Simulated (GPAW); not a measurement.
**AlN (P6_3/mmc): G0W0 on several meshes in GPAW**

Aim: the GW shift of AlN (P6_3/mmc) against the k mesh.

Calculated with GPAW 26.7.0; LDA and many-body steps on it, plane waves.

## Step 1: The starting structure

It takes space group P6_3/mmc (No. 194, hexagonal). Conventional cell: a = 3.312 Å, b = 3.312 Å, c = 4.188 Å, α = 90.00°, β = 90.00°, γ = 120.00°. Nearest to Al lie 5 N at 1.91 to 2.09 Å. Nearest to N lie 5 Al at 1.91 to 2.09 Å. Farther neighbours and most contacts between anions are not listed.

As a file:

```
Al N
1.0
     3.31212    0.00000    0.00000
    -1.65606    2.86838    0.00000
     0.00000    0.00000    4.18756
Al N
2 2
Direct
  0.33333 0.66667 0.75000
  0.66667 0.33333 0.25000
  0.33333 0.66667 0.25000
  0.66667 0.33333 0.75000
```

The cell and positions are those that the Materials Project relaxed with its own functionals (PBE, PBE+U or r2SCAN), kept fixed. This is not the form that AlN usually takes at ambient conditions.

## Step 2: Empty states on the mesh, 3×3×4 mesh, 265 bands

This step: GPAW 26.7.0; DFT, LDA, plane waves, PAW.

The sums over transitions need many empty states on a uniform mesh; this step solves for them.

run.py reads:

```python
import json
import numpy as np
from gpaw.mpi import world
from gpaw import GPAW

calc = GPAW('gs.gpw').fixed_density(kpts={'size': (3, 3, 4), 'gamma': True},
    parallel={'domain': 1, 'band': 1},
    txt='nscf.txt')
calc.diagonalize_full_hamiltonian(nbands=265)
calc.write('full.gpw', mode='all')
res = {}
kpts = calc.get_ibz_k_points()
res['kpts'] = kpts
res['eigenvalues'] = [calc.get_eigenvalues(kpt=k) for k in range(len(kpts))]
res['n_electrons'] = calc.get_number_of_electrons()

if world.rank == 0:
    with open('result.json', 'w') as f:
        json.dump(res, f, default=lambda x: x.tolist())
```

Started as:

```sh
$ mpirun -n 4 gpaw python run.py
```

Numbers of over 12 decimals in the logs are rounded to 6 here.

The log of the run:

```text
Diagonalizing LCAO Hamiltonian
Converting LCAO to pw mode
convergence criteria:
- Maximum integral of absolute [eigenst]ate change: 4e-08 eV^2 / valence electron
maximum number of iterations: 100

SCF iterations
|iter     |     time |      energy | eigst |  dens |
|iter:   1|  |             | +0.98 |       |
|iter:   2|  |             | -0.90 |       |
|iter:   3|  |             | -1.77 |       |
[...]
|iter:   7|  |             | -5.98 |       |
|iter:   8|  |             | -7.11 |       |
|iter:   9|  |             | -8.16c|       |
SCF steps: 9
  __  _  _
 | _ |_)|_||  |
 |__||  | ||/\| - 26.7.0

Input parameters:
  mode=PW(ecut=600.0),
  convergence={'density': 1e-06, 'bands': -3},
  gpts=array([20, 20, 24]),
  kpts=MonkhorstPack(size=(3, 3, 4), gamma=True),
  maxiter=100,
  nbands=16,
  occupations=Occupations(name='fermi-dirac', width=0.001, fixmagmom=False),
  parallel={'domain': 1, 'band': 1},
  xc=XC(name='LDA')
Matrix size: 1349x1349
# Writing to full.gpw (mode='all')
  [... matrices ...]

timing:  # [seconds]
  Total: 8.619  # ━━━━━━━━━━━━━━━━━━━━━━━━━━━━━━━━━━━━━━━━━━━━━━━━━━━━━━━━━━━
```

Wall time 13 s (4 MPI ranks of Arm Neoverse V1, shared host); peak memory 1.2 GiB.

Numbers from this step:

```yaml
gap: 3.259 eV
k_of_the_valence_top: 0, 0, 0
k_of_the_conduction_bottom: 0, 0, 0
least_direct_gap: 3.259 eV
k_points_computed: 10
lowest_point_of_the_top_converged_band_above_the_valence_top: 184.8014 eV
```

On this mesh the gap is 3.259 eV.

## Step 3: 3×3×4

G0W0 replaces the xc potential by the self-energy, built once from these orbitals. Only a window of levels is corrected, while the sums run over the empty bands that the input names.

This step: G0W0 on LDA, plane waves, PAW.

run.py reads:

```python
import json
import numpy as np
from gpaw.mpi import world
from gpaw.response.g0w0 import G0W0

gw = G0W0('full.gpw',
    filename='gw',
    kpts=[0],
    bands=(6, 10),
    ecut=120,
    nbands=118,
    integrate_gamma='WS',
    ppa=True)
gw.calculate()
res = {mode: {k: v for k, v in r.items() if k != 'sigma_eskwn'}
       for mode, r in gw.all_results.items()}

if world.rank == 0:
    with open('result.json', 'w') as f:
        json.dump(res, f, default=lambda x: x.tolist())
```

Started as:

```sh
$ mpirun -n 4 gpaw python run.py
```

The log of the run:

```text
Using integrator: PointIntegrator
FrequencyGridDescriptor(from 0.000+0.000j to 0.000+27.211j eV, 2 points)
Nonperiodic BCs:  [False False False]
Using integrator: PointIntegrator
FrequencyGridDescriptor(from 0.000+0.000j to 0.000+27.211j eV, 2 points)
Nonperiodic BCs:  [False False False]
  ___  _ _ _
 |   || | | |
 | | || | | |
 |__ ||_____|
 |___|

BZ k-points: Symmetries present (total): 12

  [... matrices ...]
36 k-points: 3 x 3 x 4 Monkhorst-Pack grid + [0.000000,0.000000,1/8]
10 k-points in the irreducible part of the Brillouin zone
       k-points in crystal coordinates                weights
   0:     0.00000000    0.00000000    0.00000000          1/36
   1:     0.00000000    0.00000000    0.25000000          2/36
   2:     0.00000000    0.00000000    0.50000000          1/36
   3:     0.33333333    0.00000000   -0.25000000          6/36
   4:     0.33333333    0.00000000    0.00000000          6/36
   5:     0.33333333    0.00000000    0.25000000          6/36
   6:     0.33333333    0.00000000    0.50000000          6/36
   7:     0.33333333    0.33333333    0.00000000          2/36
   8:     0.33333333    0.33333333    0.25000000          4/36
   9:     0.33333333    0.33333333    0.50000000          2/36

Distributing spins, k-points and bands (1 x 1 x 4) over 4 processes
Number of blocks: 1

Quasi particle states:
k-points (IBZ indices): [0]
Band range: (6, 10)
  [... matrices ...]
Computational parameters:
Plane wave cut-off: 120 eV
Number of bands: 118
Coulomb cutoff: None
Broadening: 0.1 eV

fxc modes: GW
Kernel: RPA
Using Godby-Needs plasmon-pole approximation:
  Fitting energy: i*E0, E0 = 1.000 Hartree
Summing all q:

Calculating screened Coulomb potential
No Coulomb truncation
FrequencyGridDescriptor(from 0.000+0.000j to 0.000+27.211j eV, 2 points)
Removing empty qpoint cache files...

Calculating chi0 body with:
    Ground state adapter containing:
    Number of spins: 1
    Number of kpoints: 36
    Number of irreducible kpoints: 10
    Number of completely occupied states: 8
    Number of partially occupied states: 8
    Occupied states memory: 1.171875 M / cpu

    Linear response parametrization:
    q_c: [0.0, 0.0, 0.0]
    Number of frequency points: 2
    Planewave cutoff: 120.0
    Number of bands: 118
    Number of planewaves: 109
    Broadening (eta): 1e-06
    comm.size: 4
    kncomm.size: 4
    blockcomm.size: 1

    Memory estimate of potentially large arrays:
        chi0_wGG: 0.362579 M / cpu
Integrating chi0 body.

Symmetries of q_c:
    Direct symmetries (Uq -> q): 12
    Indirect symmetries (TUq -> q): 0
In total 12 allowed symmetries.

  [... matrices ...]
10 groups of equivalent kpoints. 72.222222% reduction.

Integral kind: response function
Integrating chi0 head and wings.

Symmetries of q_c:
    Direct symmetries (Uq -> q): 12
    Indirect symmetries (TUq -> q): 0
In total 12 allowed symmetries.

  [... matrices ...]
10 groups of equivalent kpoints. 72.222222% reduction.

Integral kind: response function wings

Calculating chi0 body with:
    Ground state adapter containing:
    Number of spins: 1
    Number of kpoints: 36
    Number of irreducible kpoints: 10
    Number of completely occupied states: 8
    Number of partially occupied states: 8
    Occupied states memory: 1.171875 M / cpu

[... the further q-points ...]

Results:
f:      Occupation numbers
eps:     KS-eigenvalues [eV]
vxc:     KS vxc [eV]
exx:     Exact exchange [eV]
sigma:   Self-energies [eV]
dsigma:  Self-energy derivatives
Z:       Renormalization factors
qp:      QP-energies [eV]

k-point 0 (0): (0.000, 0.000, 0.000)                GW
band       f     eps     vxc     exx   sigma  dsigma       Z      qp
                                                                   GW
   6   1.000   6.064 -17.561 -21.451   3.153  -0.260   0.793   5.479
   7   1.000   7.696 -18.539 -21.773   2.759  -0.256   0.796   7.319
   8   0.000  10.956 -14.565  -9.600  -3.823  -0.216   0.823  11.894
   9   0.000  11.922 -13.962  -8.323  -4.152  -0.199   0.834  13.161
```

Wall time 16 s (4 MPI ranks); peak memory 1 GiB.

This step gave:

| Property | Result |
| --- | --- |
| G0W0 gap on the points computed | 4.576 eV |
| least direct G0W0 gap on the computed points | 4.576 eV |
| Z at the valence top | 0.7962 |
| Z at the conduction bottom | 0.8227 |
| starting gap on the mesh | 3.259 eV |
| k of the valence top | 0, 0, 0 |
| k of the conduction bottom | 0, 0, 0 |

The gap on the mesh goes from 3.26 eV to 4.58 eV, a correction of +1.32 eV.

## Step 4: Empty states on the mesh, 3×3×2 mesh, 128 bands

This step: DFT, LDA, plane waves, PAW.

run.py reads:

```python
import json
import numpy as np
from gpaw.mpi import world
from gpaw import GPAW

calc = GPAW('gs.gpw').fixed_density(kpts={'size': (3, 3, 2), 'gamma': True},
    parallel={'domain': 1, 'band': 1},
    txt='nscf.txt')
calc.diagonalize_full_hamiltonian(nbands=128)
calc.write('full.gpw', mode='all')
res = {}
kpts = calc.get_ibz_k_points()
res['kpts'] = kpts
res['eigenvalues'] = [calc.get_eigenvalues(kpt=k) for k in range(len(kpts))]
res['n_electrons'] = calc.get_number_of_electrons()

if world.rank == 0:
    with open('result.json', 'w') as f:
        json.dump(res, f, default=lambda x: x.tolist())
```

Started as:

```sh
$ mpirun -n 4 gpaw python run.py
```

The log of the run:

```text
Diagonalizing LCAO Hamiltonian
Converting LCAO to pw mode
convergence criteria:
- Maximum integral of absolute [eigenst]ate change: 4e-08 eV^2 / valence electron
maximum number of iterations: 100

SCF iterations
|iter     |     time |      energy | eigst |  dens |
|iter:   1|  |             | +0.95 |       |
|iter:   2|  |             | -1.23 |       |
|iter:   3|  |             | -2.57 |       |
|iter:   4|  |             | -4.04 |       |
|iter:   5|  |             | -4.88 |       |
|iter:   6|  |             | -6.07 |       |
|iter:   7|  |             | -6.92 |       |
|iter:   8|  |             | -7.85c|       |
SCF steps: 8
  __  _  _
 | _ |_)|_||  |
 |__||  | ||/\| - 26.7.0

Input parameters:
  mode=PW(ecut=600.0),
  convergence={'density': 1e-06, 'bands': -3},
  gpts=array([20, 20, 24]),
  kpts=MonkhorstPack(size=(3, 3, 2), gamma=True),
  maxiter=100,
  nbands=16,
  occupations=Occupations(name='fermi-dirac', width=0.001, fixmagmom=False),
  parallel={'domain': 1, 'band': 1},
  xc=XC(name='LDA')
Matrix size: 1349x1349
# Writing to full.gpw (mode='all')
  [... matrices ...]

timing:  # [seconds]
  Total: 5.740  # ━━━━━━━━━━━━━━━━━━━━━━━━━━━━━━━━━━━━━━━━━━━━━━━━━━━━━━━━━━━
```

Wall time 9.1 s (4 MPI ranks); peak memory 1.1 GiB; 36 s of CPU time.

Numbers from this step:

- gap: 3.259 eV
- k of the valence top: 0, 0, 0
- k of the conduction bottom: 0, 0, 0
- least direct gap: 3.259 eV
- k points computed: 6
- lowest point of the top converged band, above the valence top: 105.0254 eV

On this mesh the gap is 3.259 eV.

## Step 5: 3×3×2

This step: G0W0 on LDA, plane waves, PAW.

run.py reads:

```python
import json
import numpy as np
from gpaw.mpi import world
from gpaw.response.g0w0 import G0W0

gw = G0W0('full.gpw',
    filename='gw',
    kpts=[0],
    bands=(6, 10),
    ecut=120,
    nbands=118,
    integrate_gamma='WS',
    ppa=True)
gw.calculate()
res = {mode: {k: v for k, v in r.items() if k != 'sigma_eskwn'}
       for mode, r in gw.all_results.items()}

if world.rank == 0:
    with open('result.json', 'w') as f:
        json.dump(res, f, default=lambda x: x.tolist())
```

Started as:

```sh
$ mpirun -n 4 gpaw python run.py
```

The log of the run:

```text
Using integrator: PointIntegrator
FrequencyGridDescriptor(from 0.000+0.000j to 0.000+27.211j eV, 2 points)
Nonperiodic BCs:  [False False False]
Using integrator: PointIntegrator
FrequencyGridDescriptor(from 0.000+0.000j to 0.000+27.211j eV, 2 points)
Nonperiodic BCs:  [False False False]
  ___  _ _ _
 |   || | | |
 | | || | | |
 |__ ||_____|
 |___|

BZ k-points: Symmetries present (total): 12

  [... matrices ...]
18 k-points: 3 x 3 x 2 Monkhorst-Pack grid + [0.000000,0.000000,1/4]
6 k-points in the irreducible part of the Brillouin zone
       k-points in crystal coordinates                weights
   0:     0.00000000    0.00000000    0.00000000          1/18
   1:     0.00000000    0.00000000    0.50000000          1/18
   2:     0.33333333    0.00000000    0.00000000          6/18
   3:     0.33333333    0.00000000    0.50000000          6/18
   4:     0.33333333    0.33333333    0.00000000          2/18
   5:     0.33333333    0.33333333    0.50000000          2/18

Distributing spins, k-points and bands (1 x 1 x 4) over 4 processes
Number of blocks: 1

Quasi particle states:
k-points (IBZ indices): [0]
Band range: (6, 10)
  [... matrices ...]
Computational parameters:
Plane wave cut-off: 120 eV
Number of bands: 118
Coulomb cutoff: None
Broadening: 0.1 eV

fxc modes: GW
Kernel: RPA
Using Godby-Needs plasmon-pole approximation:
  Fitting energy: i*E0, E0 = 1.000 Hartree
Summing all q:

Calculating screened Coulomb potential
No Coulomb truncation
FrequencyGridDescriptor(from 0.000+0.000j to 0.000+27.211j eV, 2 points)
Removing empty qpoint cache files...

Calculating chi0 body with:
    Ground state adapter containing:
    Number of spins: 1
    Number of kpoints: 18
    Number of irreducible kpoints: 6
    Number of completely occupied states: 8
    Number of partially occupied states: 8
    Occupied states memory: 1.171875 M / cpu

    Linear response parametrization:
    q_c: [0.0, 0.0, 0.0]
    Number of frequency points: 2
    Planewave cutoff: 120.0
    Number of bands: 118
    Number of planewaves: 109
    Broadening (eta): 1e-06
    comm.size: 4
    kncomm.size: 4
    blockcomm.size: 1

    Memory estimate of potentially large arrays:
        chi0_wGG: 0.362579 M / cpu
Integrating chi0 body.

Symmetries of q_c:
    Direct symmetries (Uq -> q): 12
    Indirect symmetries (TUq -> q): 0
In total 12 allowed symmetries.

  [... matrices ...]
6 groups of equivalent kpoints. 66.666667% reduction.

Integral kind: response function
Integrating chi0 head and wings.

Symmetries of q_c:
    Direct symmetries (Uq -> q): 12
    Indirect symmetries (TUq -> q): 0
In total 12 allowed symmetries.

  [... matrices ...]
6 groups of equivalent kpoints. 66.666667% reduction.

Integral kind: response function wings

Calculating chi0 body with:
    Ground state adapter containing:
    Number of spins: 1
    Number of kpoints: 18
    Number of irreducible kpoints: 6
    Number of completely occupied states: 8
    Number of partially occupied states: 8
    Occupied states memory: 1.171875 M / cpu

[... the further q-points ...]

Results:
f:      Occupation numbers
eps:     KS-eigenvalues [eV]
vxc:     KS vxc [eV]
exx:     Exact exchange [eV]
sigma:   Self-energies [eV]
dsigma:  Self-energy derivatives
Z:       Renormalization factors
qp:      QP-energies [eV]

k-point 0 (0): (0.000, 0.000, 0.000)                GW
band       f     eps     vxc     exx   sigma  dsigma       Z      qp
                                                                   GW
   6   1.000   6.064 -17.561 -21.458   3.167  -0.262   0.793   5.486
   7   1.000   7.696 -18.539 -21.863   2.847  -0.258   0.795   7.317
   8   0.000  10.956 -14.565  -9.522  -3.907  -0.218   0.821  11.888
   9   0.000  11.922 -13.962  -8.332  -4.160  -0.201   0.833  13.146
```

Elapsed: 8.7 s, on 4 MPI ranks; peak memory 0.93 GiB.

Numbers from this step:

```
G0W0 gap on the points computed              : 4.571 eV
least direct G0W0 gap on the computed points : 4.571 eV
Z at the valence top                         : 0.7948
Z at the conduction bottom                   : 0.8213
starting gap on the mesh                     : 3.259 eV
k of the valence top                         : 0, 0, 0
k of the conduction bottom                   : 0, 0, 0
```

Against G0W0 in GPAW (3×3×4 mesh, 118 bands, screening to 120 eV, Godby-Needs plasmon pole), the gap moves by −0.005 eV.

## Step 6: The runs together

Times are wall times on 4 MPI ranks of Arm Neoverse V1, shared host, good to a factor of about two.

```csv
run,mesh,bands,screening cutoff (eV),DFT gap (eV),gap on the mesh (eV),direct (eV),time
3×3×4,3×3×4,118,120,3.259,4.576,4.576,16 s
3×3×2,3×3×2,118,120,3.259,4.571,4.571,8.7 s
```

## Step 7: Outcome

```
3×3×4        : 4.576 eV
3×3×2        : 4.571 eV
known limits : not at the basis limit; coarse k mesh
```

In words: 3×3×2: −0.005 eV against 3×3×4. Bands and cutoff are finite, so the gap is not at the basis limit. The miss can reach some tenths of an eV and take either sign; the mesh is an error of its own. These stock PAW sets were not made for GW. In the G0W0 runs levels were corrected at 1 k point alone, so a gap called «on the mesh» is the least over those, and an edge elsewhere would be missed. The 3×3×4 mesh is coarse for this cell, which bears on the long-range parts of exchange and screening. Mesh or cutoff lie under what a gap needs, so these runs test behaviour and cost; their gaps are not to be quoted.

[Paths, hosts, dates, memory and timing lines, banners, echoed tables and standing remarks are left out of the program output.]

[Logs are printed without paths, hosts, clocks, repeated set-up lines and the standing remarks that a program may print on its own settings, such as how far it seeks lower states.]

[Runs of the session that timed out or met a known fault of the program may be left out.]

[Hosts, paths, dates, database ids (printed as entryN), source tags and the programs' standing remarks are cut or masked in the printed files.]
